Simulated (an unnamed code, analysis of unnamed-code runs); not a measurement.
# V_P (+1) in a 216-atom cell of AlP (F-43m), part 2 of 2

Wanted: the geometry of V_P at charge +1 in AlP (F-43m), and the states that it brings. We take a cell of 216 host atoms with 1 P taken out.

unnamed code; plane-wave PAW DFT, LDA; relaxation and single points of a defect supercell at fixed charge in a uniform background.

So far: The starting structure; Geometry, LDA.

## Step 3: Single point

Level of this step: plane-wave PAW DFT, LDA; single point of a charged defect supercell on the structure relaxed with LDA (unnamed code).

This run also reports how far each state near the gap is spread.

File qp1.point/input.yaml:

```yaml
crystal:
  checkpoint: "../qp1.relax_smeared.run"
  host: checkpoint
total_charge: 1
basis:
  ecutwfc: 420
  xc_grid: 2
hamiltonian:
  xc: lda
kpoints:
  mp_grid: { grid: [1, 1, 1] }
scf:
  occupations: { method: fermi_dirac, width: 0.01 }
  max_iter: 100
output:
  forces: true
  eigenvalues: true
  charged_corrections:
    epsilon: 8.28
    static_epsilon: 10.4
    defect_position: [0.416667, 0.416667, 0.583333]
  eigenstates: { localisation: true }
  populations: true
  band_densities: [{ bands: [v1, v1] }, { bands: [c1, c1] }]
  write_density: true
  write_potential: true
  volumetric_format: npy
checkpoint:
  write: "../qp1.point.run"
  compress: false
  write_wavefunctions: false
  write_every: 100000
```

The run is started by

```bash
$ dft run input.yaml --threads 4 --pin off --max-ram 18841MiB --backend cpu --events-out ev --progress --plain --runs-dir out
```

Numbers of over 12 decimals in the logs are rounded to 6 here.

Output:

```text
[...]
crystal.checkpoint: the structure is that of <dir>, a `relax` run, at its step 5: its result, under lda at a charge of 1 e; 215 atoms read, 0 with a starting moment; no density is read with it (checkpoint.read); crystal.structure_sha256 for this input is
[...]
Crystal: 215 atoms, lattice volume = 4331.741 Å³
Basis set: ecut = 420 eV, 84823 PW (Γ), exchange–correlation on 240×240×240 points (8 copies of the dense FFT grid, shifted against one another)
Bands: 644, of which v1, the nominal top of the filled ones, is band 429 counted from 1 (428 counted from 0)
Symmetry: 1 space group operations
[...]
k-points: 1
[...]
SCF iter   1: F=—  HF=-133199.996885 eV  |F-HF|=—  |Δ(HF+E_count)|=         —  Δρ=4.15e-3  dr2=1.17e0  ethr=1.77e-3  ⟨swp⟩=8.0  Hψ=3513  notcnv=0  defer=78
[...]
SCF iter   8: F=-133199.706572 eV  HF=-133199.706572 eV  |F-HF|=8.99e-9  |Δ(HF+E_count)|=   1.43e-7  Δρ=5.52e-7  dr2=2.17e-8  ethr=1.17e-11  ⟨swp⟩=20.0  Hψ=5956  notcnv=0
SCF 1 converged in 8 iterations: F = -133199.706572 eV  dr2 = 2.17e-8
[...]
SCF converged after 8 iterations
Free energy (F): -133199.706572 eV
[...]
Internal energy: -133199.706572 eV  (E = F + TS)
E sigma→0 (E₀):  -133199.706572 eV
Fermi energy:    5.676471 eV
[...]
--- Forces (eV/Å), atoms counted from 1 ---
  atom   1  Al    -0.00198759     0.00108447     0.00061221
  atom   2  Al    -0.00114672    -0.00057470     0.00132484
  [... 13 atoms left out ...]
  atom  16  P      0.00088282    -0.00008180     0.00056631
  [... 22 atoms left out ...]
  atom  39  P     -0.00022775    -0.00147509    -0.00046313
  atom  40  P     -0.00053112    -0.00028671    -0.00032985
  [... 45 atoms left out ...]
  atom  86  P      0.00048055     0.00108254    -0.00023916
  [... 19 atoms left out ...]
  atom 106  Al     0.00123075     0.00435374     0.00310263
  atom 107  Al    -0.00387006     0.00230742    -0.00484575
  [... 1 atom left out ...]
  atom 109  P     -0.00028524     0.00042677     0.00070707
  [... 1 atom left out ...]
  atom 111  P      0.00010208    -0.00067537     0.00087372
  atom 112  Al     0.00248699    -0.00449684    -0.00185454
  [... 2 atoms left out ...]
  atom 115  Al    -0.00310855    -0.00243137     0.00276683
  [... 100 atoms left out ...]
  max |Σ_I F_I| component: 6.58e-7 eV/Å
--- Charged-cell corrections in eV (Makov–Payne, q = +1.000 e, ε = 8.280 of the electrons, 10.400 with the ions) ---
[...]
E_corr1          = +0.151348  (monopole, q²α_M/2εL)
  F Makov-Payne    = n/a  (the rows are of the electrons' constant alone; dft place-levels tells what screens the charge)
[...]
--- Band table (eV) ---
[...]
--- Löwdin populations: 215 sites ---
  site symbol       q [e]
     0     Al      2.6183
     1     Al      2.6184
  [... 13 atoms left out ...]
    15      P      5.3007
  [... 22 atoms left out ...]
    38      P      5.3007
    39      P      5.3007
  [... 45 atoms left out ...]
    85      P      5.3007
  [... 19 atoms left out ...]
   105     Al      2.6881
   106     Al      2.6864
  [... 1 atom left out ...]
   108      P      5.3007
  [... 1 atom left out ...]
   110      P      5.3007
   111     Al      2.6875
  [... 2 atoms left out ...]
   114     Al      2.6879
  [... 100 atoms left out ...]
  spilling = 0.007290 (of n_electrons = 858.000000)
--- Band densities, each state counted as filled ---
  window                                       electrons  max residual (eV)  cut levels
  bands: [v1, v1]                               2.000000             1.7e-9           1
  bands: [c1, c1]                               2.000000             5.0e-5           1
```

Elapsed: 2.4 min, on 4 threads of Arm Neoverse V2, shared host; peak memory 6 GiB; 9.2 min of CPU time.

The column dr2 measures how far the density is from self-consistency, as an energy; F and HF (Harris–Foulkes) agree once it is small.

States next to the filling edge at the first k-point, on the run's own zero (eigenstates.tsv). The participation number counts the atoms that a state is spread over, of 215; bands count from 0.

| spin | band | energy (eV) | occupation | participation | largest share on | share |
| --- | --- | --- | --- | --- | --- | --- |
| both | 423 | 4.669 | 2.00 | 135.9 | P212 | 0.01 |
| both | 424 | 4.669 | 2.00 | 116.8 | P188 | 0.02 |
| both | 425 | 4.678 | 2.00 | 110.8 | P45 | 0.02 |
| both | 426 | 4.950 | 2.00 | 155.2 | P204 | 0.01 |
| both | 427 | 4.950 | 2.00 | 155.5 | P141 | 0.01 |
| both | 428 | 4.950 | 2.00 | 155.2 | P204 | 0.01 |
| both | 429 | 6.399 | 0.00 | 199.1 | Al108 | 0.01 |
| both | 430 | 6.399 | 0.00 | 199.1 | Al92 | 0.01 |
| both | 431 | 6.436 | 0.00 | 198.3 | Al83 | 0.01 |
| both | 432 | 6.696 | 0.00 | 10.0 | Al107 | 0.27 |
| both | 433 | 6.697 | 0.00 | 11.9 | Al112 | 0.21 |

Under LDA at the zone centre alone, the highest filled state is spread over 155 of 215 atoms, and the lowest empty one, 1.45 eV above it, is spread over 199 of 215 atoms.

Löwdin populations of the atoms near the centre, and their excess over far atoms of the same element, which can also hold differences between inequivalent host sites (the log counts sites from 0):

| atom | distance from the centre (Å) | electrons | excess |
| --- | --- | --- | --- |
| Al106 | 2.27 | 2.688 | 0.069 |
| Al112 | 2.28 | 2.688 | 0.069 |
| Al115 | 2.28 | 2.688 | 0.069 |
| Al107 | 2.28 | 2.686 | 0.068 |
| P39 | 3.79 | 5.301 | -0.016 |
| P40 | 3.79 | 5.301 | -0.016 |
| P109 | 3.79 | 5.301 | -0.016 |
| P16 | 3.79 | 5.301 | -0.016 |

Smooth density of the highest filled band in the ac plane at fractional y = 0.417, through the centre, with atoms of P within 0.45 Å of it.

Ten steps, logarithmic in the rise over the least value, from '0' (0.00 × 1e-3 Å⁻³) to '9' (2.69 × 1e-3 Å⁻³), each cell a mean:
```
35688875334443357899863234432478887542233322
68878986420012578988975310013689878864200014
68997876421002478999975200023578789974211114
46787654222332257888752233322456788752455542
43344332135776422444324677631223443336888886
64100123565688641000136787565421001368998998
63110014788656542111235656887520001358998998
33455432467655544323345556765224554335788875
57888875223333443323344433322468888753344433
79988997420012332101233210014689879975310024
78988986411112333211233321113689989975211124
46777764234444444333444444432357777642455543
42333313678755543222345556776312333246889887
64100024787566542111235665787520001368998998
63111123455788631111135787554321111358998998
33555432124665324555423566531234555435788875
57888765322221367899863122223467788863234332
78987886420002579988975300024678779975200014
57789986421112478999975211113689987764211113
24678764355654246888752356653367876432344432
32233324789998633444335799987523332235777775
53100136899899753100247998898641001246886787
52110136899999752111247899998641001246887887
32345433678887524555424688886434544224677765
```
Columns run along a (16.3 Å), rows up along c (16.3 Å). Atoms in or near the plane, at fractional coordinates: P at (0.08, 0.25), P at (0.25, 0.08), P at (0.08, 0.58), P at (0.25, 0.42), P at (0.08, 0.92), P at (0.25, 0.75), P at (0.42, 0.25), P at (0.58, 0.08), P at (0.58, 0.42), P at (0.42, 0.92), P at (0.58, 0.75), P at (0.75, 0.25), P at (0.92, 0.08), P at (0.75, 0.58) and more.

Smooth density of the lowest empty band in the ac plane at fractional y = 0.417, through the centre, with atoms of P within 0.45 Å of it.

Ten steps, logarithmic in the rise over the least value, from '0' (0.01 × 1e-3 Å⁻³) to '9' (1.62 × 1e-3 Å⁻³), each cell a mean:
```
76788667889998766777667899998766787667899988
87644678999999987545789999999876445789999999
87655578999999987666688999999876555789999999
66788766789988767888767889987667887667888887
78999986457864578999986468754689999875467744
89999998777667789999998776677899999987765677
89999998766666789999987666666899999987667766
68999986567875568888875568765688999875578765
76788767889998754555457899998766787667899988
87645788999999863000358999999987545789999999
87566678999999863111357999999876665688999999
66788766788988655666556789987767888767889887
78999987447864578999876367754689999875478744
89999998776567789999998775677899999987766677
89999998667766789999987667766799999987667666
68899886567875578999876578865678998875578755
76677667899998876788667899998766787668899988
87644678999999987555789999999886445789999999
87666578999999987555678999999876565788999999
66788766788988766788767788887667887667888887
78999986457764578999886467754689999875467744
89999998776677789999998776677899999987765677
89999998666766789999987667666789999987667666
68899886567875578999875567765678999875578755
```
Columns run along a (16.3 Å), rows up along c (16.3 Å). Atoms in or near the plane, at fractional coordinates: P at (0.08, 0.25), P at (0.25, 0.08), P at (0.08, 0.58), P at (0.25, 0.42), P at (0.08, 0.92), P at (0.25, 0.75), P at (0.42, 0.25), P at (0.58, 0.08), P at (0.58, 0.42), P at (0.42, 0.92), P at (0.58, 0.75), P at (0.75, 0.25), P at (0.92, 0.08), P at (0.75, 0.58) and more.

Valence density in the ac plane at fractional y = 0.417, through the centre, with atoms of P within 0.45 Å of it. It is the smooth field of the valence electrons, not physical close to the nuclei.

Ten even steps from '0' (0.03 e/Å³) to '9' (0.66 e/Å³), each cell a mean:
```
23677632100000124777531000001135776421000001
37955972100000149847952000000269649831000001
26977962100000148978941000000259879731000001
12455421111111123454321111111124554321111111
11000011246764210000012467653110000012467753
20000002597488410000013795696200000014984795
10000002598698410000013796796200000014897894
11111111235553210000012345542111111112345432
24677631100001100000001110001135776421000001
37955972000000000000000000000259648831000001
36977962000000000000000000000259879731000001
12455421111111110000011111111123554321111111
10000011357775210000012477763110000012467753
20000002596389410000013894596200000014984795
10000001488797310000013797895200000014897894
11111111234443211111111244432111111112345432
24677632100000124677531100001135776421000001
37955972100000149847952000000269649831000001
26977962100000148978941000000259879731000001
12444421111111123454321111111123454311111111
10000011357764210000012467763110000012467753
20000002696488310000013795597200000014984795
10000002598797310000013697796200000014897894
11111111235543211111111245542111111112345432
```
Columns run along a (16.3 Å), rows up along c (16.3 Å). Atoms in or near the plane, at fractional coordinates: P at (0.08, 0.25), P at (0.25, 0.08), P at (0.08, 0.58), P at (0.25, 0.42), P at (0.08, 0.92), P at (0.25, 0.75), P at (0.42, 0.25), P at (0.58, 0.08), P at (0.58, 0.42), P at (0.42, 0.92), P at (0.58, 0.75), P at (0.75, 0.25), P at (0.92, 0.08), P at (0.75, 0.58) and more.

From the caveats of place-levels on the LDA run of this state at the zone centre alone, each cut to its opening words:

- charge +1: it parts from the run at its places by a charge that spreads by about 7.9 Å along one vector (2.8 Å or more is wide), by its potential at epsilon 8.28, taken [...]
- charge +1: its only k-point is the zone centre, where a defect's energies can be off by tenths of an eV or more

## Step 4: Results

```yaml
charge: +1
total_moment: none, the run has no spin polarisation
energy_gained_in_the_first_finished_relaxation_of_this_state_as_set_up: 3.19 eV, from the randomly displaced start
largest_displacement_from_the_ideal_sites: 0.08 Å
atoms_nearest_to_the_centre: Al 2.27, Al 2.28, Al 2.28, Al 2.28, P 3.79, P 3.79, P 3.79, P 3.79, P 3.79, P 3.79, P 3.79, P 3.79, P 3.79, P 3.80 Å
highest_filled_state_at_the_first_k_point: spread over 155 of 215 atoms
lowest_empty_state_at_the_first_k_point: 1.45 eV above it, spread over 199 of 215 atoms
```

**Reading.** At charge +1 the cell relaxes by 3.19 eV from its start (a figure that depends in part on that start) in its first finished relaxation; after the last one (LDA) atoms stand up to 0.08 Å from the ideal sites; at the first k-point the highest filled state is spread over 155 of 215 atoms and the lowest empty one lies 1.45 eV above it. place-levels (LDA) holds charge +1 at 0 μB, and puts (+1/0) at 1.31 eV above the valence top, with a gap of 1.41 eV. The energy fell by 3.187 eV from the randomly displaced start; against the sites as typed, Al106 ends farthest off, by 0.08 Å, once the mean shift is taken out. Against a neutral run at the same places, place-levels reads the difference in charge as wide (7.87 Å where it is widest against the cell, wide from 2.82 Å); the carrier so read can be that of either run. Limits: LDA makes the gap too small and tends to spread out bound carriers.

[Logs are printed without paths, hosts, clocks, repeated set-up lines and the standing remarks that a program may print on its own settings, such as how far it seeks lower states.]

[Hosts, paths, dates, database ids (printed as entryN), source tags and the programs' standing remarks are cut or masked in the printed files.]

[A defect's name tells the site on which it was built; relaxed atoms can leave that site.]

[For some hosts the program warned that the k-mesh of the response run may be too coarse for force constants and the static dielectric constant; such warnings are not shown here.]
